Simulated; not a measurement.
In doubt: one-shot GW on d or f shells is unsure, so the values of those runs are not to be relied on.

Planning a GW calculation on InAgTe2 (I-42d).

```yaml
crystal:
  lattice:
    - [-3.23360, 3.23360, 6.31655]
    - [3.23360, -3.23360, 6.31655]
    - [3.23360, 3.23360, -6.31655]
  atoms:
    - { symbol: In, position: [0.50000, 0.50000, 0.00000] }
    - { symbol: In, position: [0.25000, 0.75000, 0.50000] }
    - { symbol: Ag, position: [0.00000, 0.00000, 0.00000] }
    - { symbol: Ag, position: [0.75000, 0.25000, 0.50000] }
    - { symbol: Te, position: [0.37500, 0.36811, 0.49311] }
    - { symbol: Te, position: [0.63189, 0.12500, 0.00689] }
    - { symbol: Te, position: [0.87500, 0.88189, 0.50689] }
    - { symbol: Te, position: [0.11811, 0.62500, 0.99311] }
```

Geometry: measured cell, ions relaxed with PBE. The runs that relaxed it are not among those shown. Spin-orbit coupling is left out unless a run names it. PAW set soft_2, made with PBE.

Runs so far (start PBE, default PAW files, 4×4×4 mesh). Times are wall times on 1 × NVIDIA GB200 (shared by 2 runs) with 24 threads of Arm Neoverse V2, shared host, good to a factor of about two.

```
bands summed  cutoff (eV)  gap on the mesh (eV)   time
         227           42                 0.609  8.9 s
         525           84                 0.596   23 s
```

Question: What should the next rung give, with 1057 bands and screening to 140 eV, and where is the limit?

The error falls about as one over the bands when the cutoff rises with them. A line through the two highest rungs given predicts 0.591 eV; the run gave 0.563 eV, a miss of 0.028 eV, so the law fails here: the steps don't follow it yet. The two highest rungs put the limit near 0.531 eV, the pair below near 0.586 eV; neither can be trusted until a further rung is run.

Gaps are over the mesh's points; an edge off the mesh would be missed. Limits: not at the basis limit; model gap, bands may invert with spin-orbit coupling; screening runs away on this mesh; d shell near the gap, gap tends to lie low; no spin-orbit coupling; coarse k mesh.

[Paths, hosts, dates, memory and timing lines, banners, echoed tables and standing remarks are left out of the program output.]

[Logs are printed without paths, hosts, clocks, repeated set-up lines and the standing remarks that a program may print on its own settings, such as how far it seeks lower states.]

[Runs of the session that timed out or met a known fault of the program may be left out.]

[Cells called generated may have been cut or substituted from an entry of the Crystallography Open Database or the Materials Project.]

[Hosts, paths, dates, database ids (printed as entryN), source tags and the programs' standing remarks are cut or masked in the printed files.]
